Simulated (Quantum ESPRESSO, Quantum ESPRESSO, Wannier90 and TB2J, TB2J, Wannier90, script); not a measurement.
**TB2J couplings of Mn2N against self-consistent energies**

Aim: exchange couplings of Mn2N from a Wannier model, and a test of them on the energies of other orders.

Calculated with Quantum ESPRESSO, Wannier90 and TB2J; PBE with U = 4 eV on Mn, plane waves, collinear spins.

## Step 1: Set-up

It takes space group P-3m1 (No. 164, trigonal). Conventional cell: a = 2.824 Å, b = 2.824 Å, c = 4.402 Å, α = 90.00°, β = 90.00°, γ = 120.00°. Nearest to Mn lie 3 N at 1.98 Å. Nearest to N lie 6 Mn at 1.98 Å. Farther neighbours and most contacts between anions are not listed.

The cell is taken from the Materials Project. The cell comes from a database of computed structures and need not be a phase that has been made.

## Step 2: Collinear state

Isotropic couplings come from the two spin channels of a collinear state, so this run has no spin–orbit coupling. It also sets the energy scale for the windows.

Starting order: parallel moments.

scf.in

```
&control
  calculation = 'scf', prefix = 'w', outdir = './tmp', pseudo_dir = './pseudo'
/
&system
  ibrav = 0, nat = 3, ntyp = 2
  ecutwfc = 58
  occupations = 'smearing', smearing = 'fd', degauss = 0.003675
  nbnd = 33
  nspin = 2
  starting_magnetization(1) = 0.450
/
&electrons
  conv_thr = 1e-09, mixing_beta = 0.4, mixing_mode = 'TF', electron_maxstep = 100
/
CELL_PARAMETERS angstrom
 2.82427174 0.00000000 0.00000000
 -1.41213587 2.44589107 0.00000000
 0.00000000 0.00000000 4.40166500
ATOMIC_SPECIES
 Mn 1.0 Mn.upf
 N 1.0 N.upf
ATOMIC_POSITIONS crystal
 Mn 0.33333333 0.66666667 0.24516100
 Mn 0.66666667 0.33333333 0.75483900
 N 0.00000000 0.00000000 0.50000000
K_POINTS automatic
 7 7 4 0 0 0
HUBBARD ortho-atomic
 U Mn-3d 4.0
```

On the command line:

```console
$ OMP_NUM_THREADS=1 mpirun -n 4 pw.x -nk 4 -in scf.in > scf.out
```

Numbers of over 12 decimals in the logs are rounded to 6 here.

The log of the run:

```text
[excerpt: banner, timings and solver notes left out]
Program PWSCF v.7.5 starts
     bravais-lattice index     =            0
     lattice parameter (alat)  =       5.3371  a.u.
     unit-cell volume          =     205.1905 (a.u.)^3
     number of atoms/cell      =            3
     number of atomic types    =            2
     number of electrons       =        35.00
     number of Kohn-Sham states=           33
     kinetic-energy cutoff     =      58.0000  Ry
     charge density cutoff     =     232.0000  Ry
     scf convergence threshold =      1.0E-09
     mixing beta               =       0.4000
     number of iterations used =            8  TF        mixing
     Exchange-correlation= PBE
                           (   1   4   3   4   0   0   0)
     Hubbard projectors: ortho-atomic
     Hubbard parameters of DFT+U (Dudarev formulation) in eV:
     U(Mn-3d) =  4.0000
     Internal variables: lda_plus_u =T, lda_plus_u_kind = 0
     Internal variables: orbital_resolved =F, hub_pot_fix =F, apply_U = F
     celldm(1)=   5.337100  celldm(2)=   0.000000  celldm(3)=   0.000000
     celldm(4)=   0.000000  celldm(5)=   0.000000  celldm(6)=   0.000000
     crystal axes: (cart. coord. in units of alat)
               a(1) = (   1.000000   0.000000   0.000000 )
               a(2) = (  -0.500000   0.866025   0.000000 )
               a(3) = (   0.000000   0.000000   1.558513 )
     reciprocal axes: (cart. coord. in units 2 pi/alat)
               b(1) = (  1.000000  0.577350 -0.000000 )
               b(2) = (  0.000000  1.154701  0.000000 )
               b(3) = (  0.000000 -0.000000  0.641637 )
     PseudoPot. # 1 for Mn read from file:
     ./pseudo/Mn.upf
     Pseudo is Norm-conserving + core correction, Zval = 15.0
     Generated using ONCVPSP code by D. R. Hamann
     PseudoPot. # 2 for N  read from file:
     ./pseudo/N.upf
     Pseudo is Norm-conserving + core correction, Zval =  5.0
     Generated using ONCVPSP code by D. R. Hamann
     atomic species   valence    mass     pseudopotential
     Mn               15.00     1.00000     Mn( 1.00)
     N                 5.00     1.00000     N ( 1.00)
     Starting magnetic structure
     atomic species   magnetization
     Mn              0.450
     N               0.000
     12 Sym. Ops., with inversion, found
[... cut ...]
          k = 0.0000 0.3299-0.1604 (  1541 PWs)   bands (ev):
   -60.7419 -60.7176 -29.3755 -29.2911 -29.2497 -29.2178 -29.1667 -29.1577
     1.1014  10.9688  11.4002  13.0986  14.9985  17.3863  18.8052  19.2943
    20.1147  20.4553  21.2556  21.6963  21.7893  23.0326  23.1887  26.0565
    29.7380  30.8060  31.9009  32.6410  35.5663  36.5017  37.4821  39.0772
    43.9453
          k = 0.0000 0.4949-0.1604 (  1521 PWs)   bands (ev):
   -60.7273 -60.7147 -29.3990 -29.3399 -29.2487 -29.2359 -29.1756 -29.1748
     1.6779   9.9775  12.0514  12.8984  15.8079  16.7808  18.0741  19.7484
    20.3370  21.3188  21.6394  21.9430  22.0048  22.6102  24.5486  24.6291
    28.8486  29.7075  31.7654  31.8349  35.0770  35.2840  36.9270  39.9346
    44.1004
          k =-0.1429 0.4124-0.1604 (  1523 PWs)   bands (ev):
   -60.7314 -60.7155 -29.3742 -29.3247 -29.2538 -29.2366 -29.1944 -29.1601
     1.5362  10.5015  11.8853  12.4760  15.5937  17.1293  18.3489  19.4119
    20.8131  20.9821  21.3182  21.8927  22.0027  22.5257  23.8610  25.9868
    29.2259  29.3705  30.9000  32.0906  34.6869  36.2136  38.5474  39.9081
    43.7445
     the Fermi energy is    17.5727 ev
!    total energy              =    -455.67646358 Ry
     estimated scf accuracy    <          5.0E-11 Ry
     smearing contrib. (-TS)   =      -0.00148684 Ry
     internal energy E=F+TS    =    -455.67497674 Ry
     The total energy is F=E-TS. E is the sum of the following terms:
     one-electron contribution =    -172.95395933 Ry
     hartree contribution      =     108.20250080 Ry
     xc contribution           =     -79.60891277 Ry
     ewald contribution        =    -311.60332984 Ry
     Hubbard energy            =       0.28872439 Ry
     total magnetization       =     7.26 Bohr mag/cell
     absolute magnetization    =     7.66 Bohr mag/cell
     convergence has been achieved in  15 iterations
     XML data file, charge density, pseudopotentials, collected wavefunctions
     Called by init_run:
     Called by electrons:
     Called by c_bands:
     Called by *egterg:
     Called by h_psi:
                                        0.00s GPU  (     660 calls)
     General routines
     Parallel routines
     Hubbard U routines
=------------------------------------------------------------------------------=
   JOB DONE.
=------------------------------------------------------------------------------=
=------------------------------------------------------------------------------=
   JOB DONE.
=------------------------------------------------------------------------------=
```

Elapsed: 14 s, on 4 MPI ranks of Arm Neoverse V1, shared host.

This step gave:

```yaml
fermi_energy: 17.57 eV
magnetization: 7.26 μB
absolute_magnetization: 7.66 μB
```

Spin moment in the sphere by atom:

```
atom  spin moment in the sphere (μB)
 Mn1                            3.26
 Mn2                            3.26
  N3                           -0.16
```

The run ends ferromagnetic, in the typed pattern.

## Step 3: Non-self-consistent run

This interface needs every point of a uniform mesh, without symmetry, and many empty states for the outer window.

nscf.in

```
&control
  calculation = 'nscf', prefix = 'w', outdir = './tmp', pseudo_dir = './pseudo', verbosity = 'low'
/
&system
  ibrav = 0, nat = 3, ntyp = 2
  ecutwfc = 58
  occupations = 'smearing', smearing = 'fd', degauss = 0.003675
  nbnd = 54
  nspin = 2
  starting_magnetization(1) = 0.450
  nosym = .true., noinv = .true.
/
&electrons
  conv_thr = 1e-09, mixing_beta = 0.4, mixing_mode = 'TF', electron_maxstep = 100, diago_full_acc = .true.
/
CELL_PARAMETERS angstrom
 2.82427174 0.00000000 0.00000000
 -1.41213587 2.44589107 0.00000000
 0.00000000 0.00000000 4.40166500
ATOMIC_SPECIES
 Mn 1.0 Mn.upf
 N 1.0 N.upf
ATOMIC_POSITIONS crystal
 Mn 0.33333333 0.66666667 0.24516100
 Mn 0.66666667 0.33333333 0.75483900
 N 0.00000000 0.00000000 0.50000000
K_POINTS crystal
75
 0.0000000000 0.0000000000 0.0000000000 0.01333333
 0.0000000000 0.0000000000 0.3333333333 0.01333333
 0.0000000000 0.0000000000 0.6666666667 0.01333333
 ... (the rest of the uniform mesh)
HUBBARD ortho-atomic
 U Mn-3d 4.0
```

On the command line:

```console
$ OMP_NUM_THREADS=1 mpirun -n 4 pw.x -nk 4 -in nscf.in > nscf.out
```

The log of the run:

```text
[excerpt: banner, timings and solver notes left out]
[banner, memory and clock lines left out]
     bravais-lattice index     =            0
     lattice parameter (alat)  =       5.3371  a.u.
     unit-cell volume          =     205.1905 (a.u.)^3
     number of atoms/cell      =            3
     number of atomic types    =            2
     number of electrons       =        35.00
     number of Kohn-Sham states=           54
     kinetic-energy cutoff     =      58.0000  Ry
     charge density cutoff     =     232.0000  Ry
[...]
0.000 -0.074  0.000 -0.000  0.177
     Number of occupied Hubbard levels =   11.0669
     Atomic wfc used for Hubbard projectors are orthogonalized
     Starting wfcs are   24 randomized atomic wfcs +   30 random wfcs
     Band Structure Calculation
     End of band structure calculation
     Number of k-points >= 100: set verbosity='high' to print the bands.
     the Fermi energy is    17.6012 ev
     (compare with:    17.5727 eV, computed in scf)
     XML data file, pseudopotentials, collected wavefunctions
                                        0.00s GPU  (    1319 calls)
     Hubbard U routines
     Hubbard U routines
```

Elapsed: 35 s, on 4 MPI ranks; 2.3 min of CPU time.

## Step 4: The interface to Wannier90, spin up

Overlaps and projections are written for Wannier90; the same call with spin_component = 'down' serves the other channel.

pw2wan.in

```
&inputpp
  outdir = './tmp', prefix = 'w', seedname = 'w_up'
  write_mmn = .true., write_amn = .true., spin_component = 'up'
/
```

On the command line:

```console
$ OMP_NUM_THREADS=1 mpirun -n 4 pw2wannier90.x -in pw2wan.in > pw2wannier90_up.out
```

The log of the run:

```text
[excerpt: banner, timings and solver notes left out]
[banner, memory and clock lines left out]
     Reading nscf_save data
     ./tmp/w.save/
     IMPORTANT: XC functional enforced from input :
     Exchange-correlation= PBE
                           (   1   4   3   4   0   0   0)
     Any further DFT definition will be discarded
     Please, verify this is what you really want
     Reading collected, re-writing distributed wavefunctions
      Spin CASE ( up )
  Wannier mode is: standalone
  -----------------
  *** Reading nnkp
  -----------------
[...]
[... cut ...]
    0.000000    0.000000    0.779257  1  2  1    1.000000
    0.000000    0.000000    0.779257  1  3  1    1.000000
  Reading data about k-point neighbours
  All neighbours are found
  Opening pp-files
  *** Compute  A projections
  Number of local k points =      150
  AMN calculated
  ---------------
  *** Compute  M
  ---------------
  Number of local k points =      150
  MMN calculated
  *** Orbital terms are not computed
  *** SHC terms are not computed
  ----------------
  *** Write bands
  ----------------
  *** Plot info is not printed
  *** Parity info is not printed
  ------------
  *** Stop pp
  ------------
     Internal routines:
     Internal routines:
```

Run time: 11 s. Hardware: 4 MPI ranks.

## Step 5: Subspace and localisation, spin up

Wannier90 first disentangles the subspace, then fixes the gauge.

w_up.win

```
num_wann = 22
num_bands = 46
exclude_bands = 1-8
dis_win_max = 65.72
dis_froz_max = 19.57
dis_num_iter = 200
dis_conv_tol = 1e-7
dis_mix_ratio = 0.8
num_iter = 100
conv_tol = 1e-6
conv_window = 4
num_print_cycles = 50
guiding_centres = true
write_hr = true
write_xyz = true
begin projections
f=0.333333,0.666667,0.245161:s;p;d
f=0.666667,0.333333,0.754839:s;p;d
f=0.000000,0.000000,0.500000:s;p
end projections
begin unit_cell_cart
ang
 2.82427174 0.00000000 0.00000000
 -1.41213587 2.44589107 0.00000000
 0.00000000 0.00000000 4.40166500
end unit_cell_cart
begin atoms_frac
Mn 0.33333333 0.66666667 0.24516100
Mn 0.66666667 0.33333333 0.75483900
N 0.00000000 0.00000000 0.50000000
end atoms_frac
mp_grid = 5 5 3
begin kpoints
 0.0000000000 0.0000000000 0.0000000000
 0.0000000000 0.0000000000 0.3333333333
 0.0000000000 0.0000000000 0.6666666667
 ... (the rest of the uniform mesh)
end kpoints
```

On the command line:

```console
$ OMP_NUM_THREADS=1 mpirun -n 4 wannier90.x w_up > wannier90_up.out
```

The log of the run:

```text
[excerpt: banners, tables of k-points and intermediate centres left out]
                                    SYSTEM
                                    ------
                              Lattice Vectors (Ang)
                    a_1     2.824272   0.000000   0.000000
                    a_2    -1.412136   2.445891   0.000000
                    a_3     0.000000   0.000000   4.401665
                   Unit Cell Volume:      30.40609  (Ang^3)
                        Reciprocal-Space Vectors (Ang^-1)
                    b_1     2.224710   1.284437  -0.000000
[...]
 All done: wannier90 exiting
```

Hardware: 4 MPI ranks.

Wannier90's subspace iteration was stopped at its cap, which is common practice; the check of the interpolation is the first test of the model.

Read from the output:

- gauge-invariant spread: 11.17 Å²
- diagonal spread: 0.002942 Å²
- off-diagonal spread: 2.972 Å²
- total spread: 14.15 Å²

Interpolated by postw90 (geninterp) along a path through the zone, the model misses the run's bands near the Fermi energy by 25 meV r.m.s. (216 meV at most).

## Step 6: Wannier90, spin down

w_dn.win is the same file as w_up.win; the overlaps are those of the other spin channel.

On the command line:

```console
$ OMP_NUM_THREADS=1 mpirun -n 4 wannier90.x w_dn > wannier90_dn.out
```

The log of the run:

```text
[excerpt: banners, tables of k-points and intermediate centres left out]
                                    SYSTEM
                                    ------
                              Lattice Vectors (Ang)
                    a_1     2.824272   0.000000   0.000000
                    a_2    -1.412136   2.445891   0.000000
                    a_3     0.000000   0.000000   4.401665
                   Unit Cell Volume:      30.40609  (Ang^3)
                        Reciprocal-Space Vectors (Ang^-1)
                    b_1     2.224710   1.284437  -0.000000
[...]
 All done: wannier90 exiting
```

Wannier90's subspace iteration was stopped at its cap, which is common practice; the check of the interpolation is the first test of the model.

This step gave:

```yaml
gauge_invariant_spread: 11.70 Å²
diagonal_spread: 0.003767 Å²
off_diagonal_spread: 3.173 Å²
total_spread: 14.88 Å²
```

Interpolated by postw90 (geninterp) along a path through the zone, the model misses the run's bands near the Fermi energy by 18 meV r.m.s. (48 meV at most).

## Step 7: Couplings by TB2J, mesh 9×9×5

TB2J builds Green's functions from the two spin models and rotates the on-site exchange splitting of each magnetic atom.

On the command line:

```console
$ OMP_NUM_THREADS=1 wann2J.py --posfile POSCAR --efermi 17.5727 --kmesh 9 9 5 --elements Mn --prefix_up w_up --prefix_down w_dn --emin -18.6 --nz 60 --rcut 8 --np 1 --output_path TB2J_results > tb2j.out
```

The log of the run:

```text
TB2J version 0.9.22
Copyright (C) 2018-2026  TB2J group.
This software is distributed with the 2-Clause BSD License, without any warranty. For more details, see the LICENSE file delivered with this software.
Reading atomic structure from file ./POSCAR.
Reading Wannier90 hamiltonian: spin up.
Reading Wannier90 hamiltonian: spin down.
Starting to calculate exchange.
Using CPU for calculation.
starting to prepare eigenvalues and eigenvectors for 405 k-points...
Finished preparing eigenvalues and eigenvectors.
starting to prepare eigenvalues and eigenvectors for 405 k-points...
Finished preparing eigenvalues and eigenvectors.
A gap is found at -17.922812, set emin to it.
Green's function Calculation started.
All calculation finished. The results are in TB2J_results directory.
```

The first shells (meV; mean, least and largest); the sums below use all pairs:

| pair | distance (Å) | pairs | mean | least | largest |
| --- | --- | --- | --- | --- | --- |
| Mn-Mn | 2.705 | 6 | -0.329 | -35.6 | 25.0 |
| Mn-Mn | 2.773 | 6 | -25.6 | -33.4 | -14.6 |
| Mn-Mn | 2.824 | 12 | -72.1 | -101 | -39.0 |
| Mn-Mn | 3.911 | 6 | 16.3 | 4.95 | 22.8 |
| Mn-Mn | 3.958 | 6 | 29.0 | 20.8 | 37.9 |
| Mn-Mn | 4.402 | 4 | -7.39 | -7.40 | -7.38 |
| Mn-Mn | 4.824 | 12 | -6.74 | -12.8 | -2.24 |
| Mn-Mn | 4.863 | 12 | 4.16 | -1.69 | 9.39 |

A run on the coarser mesh 7×7×3 gave -3.17 meV for the first shell, so the couplings aren't converged in the mesh.

(Part 1 of 2 ends here.)

[Logs and program files are shortened in this print: banners, set-up blocks, solver, clock and traceback lines can be left out without a mark of their own.]

[Logs are printed without paths, hosts, clocks, repeated set-up lines and the standing remarks that a program may print on its own settings, such as how far it seeks lower states.]

[Hosts, paths, dates, database ids (printed as entryN), source tags and the programs' standing remarks are cut or masked in the printed files.]

[Where a cell is said to come from a database of computed structures, the database is the Materials Project.]

[Lattice constants of own cells that a recipe calls measured were typed without a cited source.]
